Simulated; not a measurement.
# Bands by layer and vacuum level of monolayer T-CdBr2

Aim: the bands that angle-resolved photoemission would see on monolayer T-CdBr2, and the vacuum level.

Main program and level: unnamed code; DFT, PBEsol, plane-wave PAW, default files, scalar-relativistic, in the first sound run; inputs show where later runs differ.

Report form: the programs' logs are mostly left out.

## Step 1: Set-up

The cell holds 3 atoms: 2 Br and 1 Cd. Cell: a = 4.018 Å, b = 4.018 Å, c = 18.128 Å, α = 90.0°, β = 90.0°, γ = 120.0°. It derives from CdBr2. How the cell was made: sheets cut from a layered crystal; 1 sheet. Regions: L1, 1 atom (1 Br); L2, 1 atom (1 Cd); L3, 1 atom (1 Br). Vacuum lies along c.

## Step 2: Relaxing the atoms

Levels and vacuum steps follow bond lengths, so the atoms are relaxed first. A dispersion term is on.

Contents of input.yaml:

```yaml
crystal:
  lattice:
    - [4.01849903, 0.0, 0.0]
    - [-2.009249515, 3.480122245, 0.0]
    - [0.0, 0.0, 18.1276609276]
  atoms:
    - { symbol: Br, position: [0.0, 0.0, 0.586267637] }
    - { symbol: Cd, position: [0.333333333, 0.666666667, 0.5] }
    - { symbol: Br, position: [0.666666667, 0.333333333, 0.413732363] }
kpoints:
  mp_grid: { grid: [6, 6, 1] }
scf:
  occupations: { method: fermi_dirac, width: 0.02 }
  n_extra_bands: 8
hamiltonian:
  xc: pbesol
  pseudopotentials: { kind: paw }
  dispersion: d3bj
output:
  forces: true
  write_potential: true
  volumetric_format: []
relax:
  f_tol: 0.03
  max_steps: 45
```

Command:

```
$ dft run input.yaml --threads 2 --pin off --max-ram 4096MiB --backend cpu --events-out ev --progress --plain --runs-dir out
```

Run time: 6.1 s. Hardware: 2 threads of Arm Neoverse V1, shared host; peak memory 0.45 GiB.

The steps of the relaxation:

```
step  energy less that of the first step (eV)  largest force component (eV/Å)
   1                                   0.0000                          0.2186
   2                                  -0.0019                          0.2026
   3                                  -0.0090                          0.0122
   4                                  -0.0090                          0.0121
```

The run keeps the 12 symmetry operations that it works with, so distortions that break them were not tested.

The atoms that moved most (Å):

```
atom     dx     dy      dz  length
 Br3  0.000  0.000   0.039   0.039
 Br1  0.000  0.000  -0.039   0.039
```

The relaxed structure:

```xyz
3
Lattice="4.0185 0.0000 0.0000 -2.0092 3.4801 0.0000 0.0000 0.0000 18.1277" Properties=species:S:1:pos:R:3
Br    0.0000    0.0000   10.5890
Cd    0.0000    2.3201    9.0638
Br    2.0092    1.1600    7.5387
```

This step gave:

```yaml
free_energy: -13660.0350 eV
fermi_energy: -1.738 eV
symmetry_operations: 12
gap_on_the_k_mesh: 3.312 eV
ionisation_potential_upper_face: 7.263 eV
upper_vacuum_level_less_the_lowest_empty_level_kohn_sham_affinity: 3.951 eV
ionisation_potential_lower_face: 7.263 eV
```

The relaxation ends 3.0 meV an atom lower, with a largest force component of 0.012 eV/Å.

## Step 3: Layer-resolved bands, DOS and potential

The main run: bands along the zone's path, the projected DOS and the planar potential.

Contents of input.yaml:

```yaml
crystal:
  lattice:
    - [4.01849903, 0.0, 0.0]
    - [-2.009249515, 3.480122245, 0.0]
    - [0.0, 0.0, 18.1276609276]
  atoms:
    - { symbol: Br, position: [0.0, 0.0, 0.5841349859] }
    - { symbol: Cd, position: [0.3333333333, 0.6666666667, 0.5] }
    - { symbol: Br, position: [0.6666666667, 0.3333333333, 0.4158650141] }
kpoints:
  mp_grid: { grid: [6, 6, 1] }
scf:
  occupations: { method: fermi_dirac, width: 0.02 }
  n_extra_bands: 8
hamiltonian:
  xc: pbesol
  pseudopotentials: { kind: paw }
output:
  forces: true
  write_potential: true
  volumetric_format: []
  efg: { contact_densities: true }
  dos:
    projected: true
    de: 0.05
    e_range: [-30, 12]
    method: { smearing: { sigma: 0.12, scheme: gaussian } }
  eigenstates:
    kpoints:
      - [0.33333333, 0.33333333, 0.0]
      - [0.31666667, 0.31666667, 0.0]
      - [0.3, 0.3, 0.0]
      - [0.28333333, 0.28333333, 0.0]
      - [0.26666667, 0.26666667, 0.0]
      - [0.25, 0.25, 0.0]
      # [... 40 more points ...]
      - [0.36666667, 0.26666667, 0.0]
      - [0.35, 0.3, 0.0]
    e_range: [-8.0, 6.0]
    unfold:
      supercell_matrix: [[1, 0, 0], [0, 1, 0], [0, 0, 1]]
      layers:
        axis: 3
        edges: [0.193075, 0.435299, 0.456866, 0.543134, 0.564701, 0.806925]
```

It took 10 s on 2 threads; peak memory 0.5 GiB.

Numbers from this step:

| Quantity | Value |
| --- | --- |
| free energy | -13659.5600 eV |
| zero of energy | valence-band maximum |
| share of occupied states in no projected shell | 0.0078 of the occupied states in the window |

A(k,E), total over k along the path and E. Zero: valence-band maximum.

Ten even steps from '0' (0.02 eV⁻¹) to '9' (3.58 eV⁻¹), each cell a mean:
```
000000002310001233322222210000
000000000122222100000000000000
111000000001110000000000000011
222222232100000012221100112222
000000001221112221112222221000
000000000012221000000000000000
000000000000000000000000000000
000000000000000000000000000000
000000000000000000000000000000
000000000000000000000000000000
000000111122322111111111110000
554445567789998755556666665555
233345556898789997532222222222
123433466311111244566666654321
655455421000000012322112234566
554331100000000000123322223455
111112223333333333221222222111
333222110000000001122333333333
000000000000000000000000000000
000000000000000000000000000000
000000000000000000000000000000
000000000000000000000000000000
```
Columns: k along the path (Å⁻¹) from 0 to 2.47; rows upwards: E (eV) from -6.03 to 6.27.

A(k,E), top over k along the path and E. Zero: valence-band maximum.

Values in eV⁻¹, 12 rows by 16 columns, each cell a mean:
```
0.02 0.02 0.03 0.05 0.16 0.25 0.16 0.21 0.25 0.21 0.19 0.18 0.18 0.09 0.02 0.02
0.17 0.16 0.16 0.15 0.09 0.07 0.15 0.10 0.06 0.10 0.08 0.05 0.04 0.05 0.13 0.17
0.04 0.05 0.05 0.07 0.14 0.18 0.15 0.17 0.18 0.12 0.13 0.17 0.18 0.16 0.08 0.04
0.01 0.01 0.02 0.02 0.02 0.04 0.08 0.06 0.03 0.02 0.02 0.02 0.02 0.02 0.01 0.01
0.02 0.02 0.02 0.02 0.03 0.03 0.04 0.04 0.03 0.03 0.02 0.02 0.02 0.02 0.02 0.02
0.07 0.07 0.08 0.09 0.12 0.18 0.25 0.21 0.16 0.14 0.12 0.12 0.12 0.10 0.07 0.07
0.49 0.50 0.57 0.72 0.85 1.11 1.15 1.15 0.99 0.73 0.55 0.51 0.50 0.51 0.50 0.49
0.37 0.43 0.49 0.54 0.50 0.23 0.14 0.16 0.34 0.54 0.54 0.51 0.51 0.50 0.45 0.38
0.48 0.43 0.32 0.16 0.12 0.13 0.13 0.13 0.13 0.15 0.26 0.29 0.28 0.30 0.39 0.48
0.21 0.21 0.20 0.18 0.14 0.11 0.10 0.10 0.12 0.16 0.20 0.22 0.24 0.23 0.22 0.22
0.03 0.03 0.02 0.02 0.02 0.01 0.01 0.01 0.01 0.02 0.02 0.03 0.03 0.03 0.03 0.03
0.01 0.01 0.01 0.01 0.01 0.01 0.01 0.01 0.01 0.01 0.01 0.01 0.01 0.01 0.01 0.01
```
Columns: k along the path (Å⁻¹) from 0 to 2.47; rows upwards: E (eV) from -6.03 to 6.27.

A(k,E), middle over k along the path and E. Zero: valence-band maximum.

Ten even steps from '0' (0.005 eV⁻¹) to '9' (0.547 eV⁻¹), each cell a mean:
```
000000012310001344555555420000
000000000133233211110000000000
332222110001210001110000001123
667777764200000136664322246776
001111113552124642235677752110
000000000125553100000011100000
000000000000000000000000000000
000000000000000000000000000000
000000000000000000000000000000
000000000000000000000000000000
111111111112222111111111111111
766666666778887655667777777777
344445557998779998643333223333
123444576311111355567888875321
777788631000000013532222246777
887542111111111111135433345688
222334567777777777643344443332
666654321111111112345666666666
111000000000000000000111111111
000000000000000000000000000000
000000000000000000000000000000
000000000000000000000000000000
```
Columns: k along the path (Å⁻¹) from 0 to 2.47; rows upwards: E (eV) from -6.03 to 6.27.

Peaks of A(k,E) at the labelled points: for each region the eleven nearest the zero at most, each over 6 % of that point's highest, and the highest may be left out; weight and spread sum the levels within three half widths or 0.3 eV, so near peaks share levels. Peaks of the spectral function, the first 40 of 46 rows:

```
point  weight on  E (eV)  A (1/eV)  weight near the peak  rms spread of levels (eV)
    K      total   -3.45     1.707                     1                          0
    K      total   -2.17     3.629                     3                      0.175
    K      total   -0.35     3.261                     2                          0
    K      total    4.53     1.615                     1                          0
    K        top   -3.45     0.419                 0.242                          0
    K        top   -2.17      1.05                 0.926                      0.181
    K        top   -1.85     0.822                 0.926                      0.181
    K        top   -0.35     1.019                 0.625                          0
    K        top    4.53     0.392                 0.243                          0
    K     middle   -3.45     0.521                  0.31                          0
    K     middle   -2.17     0.926                 0.632                      0.123
    K     middle   -0.35     0.684                 0.419                          0
    K     middle    4.53     0.627                 0.389                          0
    Γ      total   -2.95     1.638                     1                          0
    Γ      total   -0.47     4.587                     5                      0.257
    Γ      total   -0.03     3.901                     4                      0.221
    Γ      total    3.31     1.644                     1                          0
    Γ      total    5.23     1.659                     1                          0
    Γ        top   -2.95     0.385                 0.232                          0
    Γ        top   -0.45     1.588                 1.717                      0.254
    Γ        top   -0.03     1.366                 1.424                      0.221
    Γ        top    3.31     0.385                 0.232                          0
    Γ        top    5.23     0.497                   0.3                          0
    Γ     middle   -2.95      0.64                 0.399                          0
    Γ     middle   -0.53     0.589                 0.688                      0.278
    Γ     middle   -0.01     0.535                 0.469                      0.217
    Γ     middle    3.31     0.498                 0.308                          0
    Γ     middle    5.23     0.297                 0.181                          0
    M      total   -3.51     1.727                     1                          0
    M      total   -2.73     1.775                     1                          0
    M      total   -1.35     3.154                     2                      0.046
    M      total   -0.15     2.952                     2                      0.069
    M      total    3.85     1.617                     1                          0
    M      total    6.13      1.61                     1                          0
    M        top   -3.51     0.426                 0.241                          0
    M        top   -2.73     0.536                 0.305                          0
    M        top   -1.35     0.983                 0.624                      0.046
    M        top   -0.15     0.958                 0.649                      0.068
    M        top    3.85     0.379                 0.234                          0
    M        top    6.13     0.425                 0.264                          0
```

The DOS has structure finer than the step of the table below, so its rows give means over 1 eV, whole bins alone (the curve runs from -15.5 to 8.75 eV). Peaks (eV: height): total -13.2: 12.8, -6.6: 25.2, -1.3: 6.66, -0.4: 8.01; Br 4p -2.5: 2.92, -1.8: 4.57, -1.3: 6.40, -0.4: 7.64; Cd 4d -6.6: 24.5; Cd 5s -13.6: 0.311, -3.5: 1.43, 4.3: 2.19; Br 4s -13.2: 12.3.

* holds the states left over by the projection beside any projected weight of its own. DOS against E, zero at the valence-band maximum; means over each step; values in states/eV/cell:

```
E (eV)   total    Br 4p    Cd 4d    Cd 5s    Br 4s   Cd 5p*
   -14   0.338  0.00197   4.0e-4   0.0545    0.281   4.1e-5
   -13    3.66   0.0130   0.0645   0.0970     3.48   6.5e-4
   -12       0        0        0        0        0        0
   -11       0        0        0        0        0        0
   -10       0        0        0        0        0        0
    -9       0        0        0        0        0        0
    -8       0        0        0        0        0        0
    -7    7.08    0.235     6.79  0.00634   0.0382  0.00662
    -6    2.92   0.0460     2.85  0.00206   0.0232  0.00154
    -5       0        0        0        0        0        0
    -4   0.337    0.212  0.00934    0.108  0.00550  0.00175
    -3    2.04     1.41   0.0399    0.483   0.0804   0.0231
    -2    2.42     2.29   0.0394  0.00530  0.00518   0.0830
    -1    3.44     3.31   0.0451  0.00538  0.00466   0.0784
     0    3.76     3.59    0.152  0.00120  0.00120   0.0158
     1       0        0        0        0        0        0
     2       0        0        0        0        0        0
     3  0.0532   0.0146   8.5e-5   0.0299  0.00645  0.00207
     4    1.78    0.591  0.00128    0.997   0.0586    0.129
     5   0.226   0.0596   6.4e-5   0.0979  0.00380   0.0643
     6   0.834   0.0165   9.9e-5   0.0130  0.00204    0.802
     7    2.14   0.0403   3.6e-4   0.0145  0.00195     2.08
     8    3.64   0.0509   4.0e-4  0.00349   8.2e-4     3.58
```

This run's widths, added to any smearing of the DOS itself: Gaussian 0.45 eV, Lorentzian 0.05 eV. Intensity against binding energy, zero at the valence-band maximum; values in % of the maximum within 13 eV:

```
binding energy (eV)   60 eV  1486.7 eV  5414.7 eV  5950 eV
               -1.0  0.0217      0.101      0.196    0.207
               -0.5  0.0979      0.576       1.13     1.20
                0.0    1.60       10.3       20.3     21.4
                0.5    1.92       14.2       28.5     30.2
                1.0   0.637       7.15       14.8     15.7
                1.5   0.758       8.82       18.3     19.4
                2.0   0.567       5.47       11.3     11.9
                2.5   0.473       4.72       9.90     10.5
                3.0   0.552       4.22       11.3     12.4
                3.5   0.748       5.19       14.0     15.5
                4.0   0.128      0.422      0.984     1.07
                4.5   0.132      0.179      0.260    0.272
                5.0   0.227      0.254      0.301    0.308
                5.5   0.537      0.555      0.589    0.595
                6.0    7.75       7.74       7.77     7.77
                6.5    92.3       92.2       92.2     92.2
                7.0    30.1       30.2       30.2     30.2
                7.5    1.03       1.04       1.07     1.07
                8.0   0.299      0.309      0.334    0.339
                8.5   0.155      0.165      0.193    0.198
                9.0  0.0958      0.106      0.139    0.145
                9.5  0.0657     0.0774      0.118    0.125
               10.0  0.0484     0.0624      0.114    0.124
               10.5  0.0378     0.0561      0.127    0.140
               11.0  0.0315     0.0576      0.164    0.183
               11.5  0.0288     0.0715      0.251    0.284
               12.0  0.0324      0.122      0.504    0.575
               12.5   0.114      0.712       3.30     3.79
               13.0    2.56       18.1       85.8     98.4
               13.5    1.58       12.2       58.3     67.0
               14.0  0.0976      0.740       3.54     4.06
               14.5  0.0207      0.102      0.451    0.516
               15.0  0.0134     0.0523      0.218    0.249
```

Maxima picked by a test of local sharpness, so broad peaks and shoulders can be missing; peaks within 0.45 eV of a curve's cut are left out. Valence peaks, by row:

```
photon energy (eV)  binding energy (eV)  height (% of the maximum within 13 eV)  main shell  its share (%)
                60                6.576                                     100       Cd 4d           99.9
              1487                13.18                                   24.71       Br 4s          96.07
              1487                6.576                                     100       Cd 4d          98.54
              1487                3.326                                     6.3       Br 4p          70.46
              1487                1.326                                   9.843       Br 4p          96.39
              1487               0.3263                                   16.62       Br 4p          90.39
              5415                13.18                                   117.2       Br 4s          98.48
              5415                6.576                                     100       Cd 4d          95.79
              5415                3.326                                   17.23       Br 4p           53.9
              5415                2.326                                   11.05       Br 4p          94.74
              5415                1.326                                   20.44       Br 4p          97.09
              5415               0.3263                                   33.09       Br 4p             95
              5950                13.18                                   134.4       Br 4s          98.56
              5950                6.576                                     100       Cd 4d          95.36
              5950                3.326                                   18.98       Br 4p          51.85
              5950                2.326                                   11.71       Br 4p          94.67
              5950                1.326                                   21.66       Br 4p          97.06
              5950               0.3263                                   34.97       Br 4p          95.23
```

From the valence-band maximum. Table of planar mean, electrostatic potential by z:

z (Å), planar mean, electrostatic potential (eV) and a bar from the least value:
```
      0.0       7.26 ##############################
      0.5       7.26 ##############################
      1.0       7.26 ##############################
      1.5       7.26 ##############################
      2.0       7.26 ##############################
      2.5       7.26 ##############################
      3.0       7.26 ##############################
      3.5       7.26 ##############################
      4.0       7.26 ##############################
      4.5       7.26 ##############################
      5.0       7.25 ##############################
      5.5       7.20 ##############################
      6.0       6.95 #############################
      6.5       5.78 ###########################
      7.0      -0.16 #############
      7.5      -5.82 
      8.0      -3.61 #####
      8.5      -1.24 ###########
      9.0      -2.60 ########
      9.5      -1.61 ##########
     10.0      -2.38 ########
     10.5      -5.94 
     11.0      -2.29 ########
     11.5       5.01 #########################
     12.0       6.80 #############################
     12.5       7.17 ##############################
     13.0       7.24 ##############################
     13.5       7.26 ##############################
     14.0       7.26 ##############################
     14.5       7.26 ##############################
     15.0       7.26 ##############################
     15.5       7.26 ##############################
     16.0       7.26 ##############################
     16.5       7.26 ##############################
     17.0       7.26 ##############################
     17.5       7.26 ##############################
```

(Continued in part 2 of 2.)

[Logs are printed without paths, hosts, clocks, repeated set-up lines and the standing remarks that a program may print on its own settings, such as how far it seeks lower states.]

[Hosts, paths, dates, database ids (printed as entryN), source tags and the programs' standing remarks are cut or masked in the printed files.]

[Maps of the electrostatic potential energy from the program leave out the sawtooth potential of an applied field or a dipole correction, so their vacuum need not be flat; work functions include it.]
